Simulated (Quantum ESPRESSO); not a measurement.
# Mg (Fm-3m): the Mg K absorption edge, part 2 of 2

Aim: the near-edge shape at the Mg K edge of Mg (Fm-3m), and what the core hole does to it.

Quantum ESPRESSO 7.5; X-ray absorption near-edge structure, plane-wave PAW LDA, one-electron final states by a Lanczos continued fraction.

So far. Step 10 (Spectrum with XCH, other settings, Mg atom 1): The first core-hole run, which has the sound setting, is the one that is kept. Step 12 (Spectrum with FCH, Mg atom 1): The scaled spectrum changes by 3 % r.m.s. The highest intensity below 16 eV goes from 11.9 eV (1.36) to 12.2 eV (1.35).

This is not the structure that Mg takes at ambient pressure and room temperature (hexagonal, No. 194); it is a model or a phase of other conditions.

## Step 15: Spectrum with HCH, Mg atom 1 (continued)

```
E (eV)  first run  this run
  -2.0       0.05      0.05
  -1.0       0.10      0.09
   0.0       0.38      0.33
   1.0       0.67      0.57
   2.0       0.75      0.61
   3.0       0.86      0.67
   4.0       0.92      0.72
   5.0       1.02      0.83
   6.0       1.16      0.98
   7.0       1.22      1.16
   8.0       0.99      1.07
   9.0       1.03      0.98
  10.0       1.03      1.00
  11.0       1.12      1.00
  12.0       1.36      1.31
  13.0       1.32      1.29
  14.0       1.16      1.36
  15.0       1.20      1.35
  16.0       1.00      1.25
  17.0       0.96      1.16
  18.0       0.86      1.04
  19.0       0.83      0.96
  20.0       0.72      0.93
  21.0       0.64      0.75
  22.0       0.53      0.66
  23.0       0.47      0.53
  24.0       0.38      0.40
  25.0       0.42      0.37
  26.0       0.55      0.43
  27.0       0.97      0.68
  28.0       1.41      1.15
  29.0       1.38      1.25
  30.0       1.49      1.45
  31.0       1.32      1.51
  32.0       1.12      1.25
```

Against the first run the r.m.s. difference is 15 %. Another feature, at 13.6 eV (1.40), becomes the highest below 16 eV; the one at 11.9 eV (1.36) is now at 12.3 eV (1.35).

## Step 16: Reference energy of the supercell

The cell and mesh change for the next run, so it gets a reference energy of its own.

Input file scf.in:

```
&control
   calculation='scf', prefix='x', pseudo_dir='../pp', outdir='tmp', tprnfor=.true.
/
&system
   ibrav=0, nat=3, ntyp=1, nbnd=7
   ecutwfc=40, ecutrho=220
   occupations='smearing', smearing='mv', degauss=0.015
/
&electrons
   conv_thr=3.0e-08, electron_maxstep=120
   mixing_beta=0.5
/
ATOMIC_SPECIES
Mg 1.0 Mg.lda-nx-kjpaw.UPF
CELL_PARAMETERS angstrom
  0.00000000 -2.24425600 -2.24425600
  0.00000000 -2.24425600 2.24425600
  -6.73276800 0.00000000 2.24425600
ATOMIC_POSITIONS crystal
Mg   0.00000000 0.00000000 0.00000000
Mg   0.66666667 0.33333333 0.33333333
Mg   0.33333333 0.66666667 0.66666667
K_POINTS automatic
8 8 8 0 0 0
```

Launch:

```sh
$ OMP_NUM_THREADS=1 mpirun --oversubscribe --bind-to none -np 4 pw.x -nk 4 -in scf.in > scf.out
```

Elapsed: 4.7 s, on 4 MPI ranks of Intel Xeon Platinum 8488C (Sapphire Rapids), shared host; peak memory 0.08 GiB.

## Step 17: Supercell with XCH, Mg atom 1

A smaller cell brings the holes closer; here they are 3.2 Å apart.

Changed against the first core-hole run: supercell atoms from 6 to 3.

scf.in, as its differences from that of step 16:

```diff
@@ -4,3 +4,3 @@
 &system
-   ibrav=0, nat=3, ntyp=1, nbnd=7
+   ibrav=0, nat=3, ntyp=2, nbnd=8
    ecutwfc=40, ecutrho=220
@@ -13,2 +13,3 @@
 ATOMIC_SPECIES
+Mg0 1.0 Mg.lda-nx-kjpaw-1sch.UPF
 Mg 1.0 Mg.lda-nx-kjpaw.UPF
@@ -19,3 +20,3 @@
 ATOMIC_POSITIONS crystal
-Mg   0.00000000 0.00000000 0.00000000
+Mg0  0.00000000 0.00000000 0.00000000
 Mg   0.66666667 0.33333333 0.33333333
```

It took 6 s on 4 MPI ranks; peak memory 0.08 GiB; 23 s of CPU time.

## Step 18: Spectrum with XCH, Mg atom 1

Changed against the first core-hole run: supercell atoms from 6 to 3.

Input file xspectra.in:

```
&input_xspectra
   calculation='xanes_dipole', edge='K'
   prefix='x', outdir='tmp', xiabs=1, xe0=4.0508
   xonly_plot=.false., x_save_file='xanes.sav'
   xniter=3000, xcheck_conv=20, xerror=0.005
   xcoordcrys=.false., xepsilon(1)=1, xepsilon(2)=0, xepsilon(3)=0
/
&plot
   xnepoint=413, xemin=-10, xemax=45, terminator=.true., cut_occ_states=.true.
   xgamma=0.4
/
&pseudos
   filecore='../Mg.wfc'
/
&cut_occ
   cut_desmooth=0.1, cut_stepl=0.05, cut_stepu=0.05, cut_ierror=1e-5
/
10 10 10 0 0 0
```

Launch:

```sh
$ OMP_NUM_THREADS=1 mpirun --oversubscribe --bind-to none -np 4 xspectra.x -nk 4 -in xspectra.in > xspectra.out
```

Wall time 2.2 min (4 MPI ranks); peak memory 0.12 GiB.

These settings depart from the first run's and aren't meant as converged.

The scaled spectrum changes by 11 % r.m.s. Another feature, at 5.6 eV (1.44), becomes the highest below 16 eV; the one at 11.9 eV (1.36) is now at 11.9 eV (1.26).

```
E (eV)  first run  this run
  -2.0       0.05      0.05
  -0.5       0.16      0.14
   1.0       0.67      0.70
   2.5       0.79      0.76
   4.0       0.92      1.11
   5.5       1.10      1.42
   7.0       1.22      1.11
   8.5       0.98      1.02
  10.0       1.03      1.25
  11.5       1.28      1.20
  13.0       1.32      1.12
  14.5       1.22      1.08
  16.0       1.00      1.03
  17.5       0.91      0.85
  19.0       0.83      0.84
  20.5       0.65      0.61
  22.0       0.53      0.48
  23.5       0.42      0.33
  25.0       0.42      0.50
  26.5       0.74      1.07
  28.0       1.41      1.40
  29.5       1.47      1.49
  31.0       1.32      1.20
```

## Step 19: With and without the hole

Both curves are counted from their own zero, so only the shift of weight within the empty states shows.

```
E (eV)  no hole   XCH
  -2.0     0.04  0.05
  -1.0     0.07  0.10
   0.0     0.22  0.38
   1.0     0.53  0.67
   2.0     0.51  0.75
   3.0     0.59  0.86
   4.0     0.60  0.92
   5.0     0.71  1.02
   6.0     0.84  1.16
   7.0     1.09  1.22
   8.0     1.04  0.99
   9.0     0.97  1.03
  10.0     0.92  1.03
  11.0     1.04  1.12
  12.0     1.15  1.36
  13.0     1.24  1.32
  14.0     1.51  1.16
  15.0     1.39  1.20
  16.0     1.44  1.00
  17.0     1.52  0.96
  18.0     1.08  0.86
  19.0     1.24  0.83
  20.0     1.09  0.72
  21.0     0.88  0.64
  22.0     0.85  0.53
  23.0     0.64  0.47
  24.0     0.45  0.38
  25.0     0.36  0.42
  26.0     0.39  0.55
  27.0     0.56  0.97
  28.0     0.93  1.41
  29.0     1.11  1.38
  30.0     1.27  1.49
  31.0     1.49  1.32
  32.0     1.37  1.12
```

With each curve scaled to its own mean, the area from −2 to 6 eV with the hole is 5.3 against 3.7, and the centre of weight from −1 to 20 eV moves by -1.4 eV: the hole pulls the absorber's empty states down.

## Step 20: What came out

| Quantity | Value |
| --- | --- |
| absorber and edge | Mg K, atom 1 of the ground-state input (counted from 1) |
| surroundings | 12 Mg at 3.17 Å (cuboctahedral, site symmetry m-3m) |
| highest intensity below 16 eV | 11.9 eV above the zero, height 1.36 |
| photon energy of the zero, with the added terms | 1294.5 eV (raw 1307.4 eV; LDA puts this hole about 6 eV below PBE, itself good to a few eV) |

What this shows: The Mg K edge of atom 1, with 12 Mg at 3.17 Å (cuboctahedral, site symmetry m-3m), has its highest intensity of the first 16 eV at 11.9 eV above the zero, near 1306 eV in photon energy (LDA puts this hole about 6 eV below PBE, itself good to a few eV), 1.4 times the mean level of the first 20 eV (Lorentzian half width 0.4 eV). With each curve scaled to its own mean, the area from −2 to 6 eV with the hole is 5.3 against 3.7, and the centre of weight from −1 to 20 eV moves by -1.4 eV: the hole pulls the absorber's empty states down. Changing the core hole to FCH alters the shape by 3 % r.m.s., so the result is insensitive to this choice. Changing the core hole from full to half alters the shape by 15 % r.m.s., a modest effect on the whole, though the highest intensity moves to 13.6 eV. A cell with holes 3.2 Å apart changes the curve by 11 % r.m.s. (11 % after the best shift). The holes are only 5.5 Å apart, so the shape is probably not converged with cell size; no larger cell was run here. The structure is a computed Materials Project entry and may be a hypothetical form.

[Logs are printed without paths, hosts, clocks, repeated set-up lines and the standing remarks that a program may print on its own settings, such as how far it seeks lower states.]

[Hosts, paths, dates, database ids (printed as entryN), source tags and the programs' standing remarks are cut or masked in the printed files.]

[Lists of maxima count a maximum above −3 eV only where it reaches 4 % of the highest in the window and stands out from its surroundings by 2 % of it (1.5 % where it reaches 55 %); shoulders and weaker maxima are passed over, and of the rest the first, up to two pre-edge ones and the few strongest are named.]
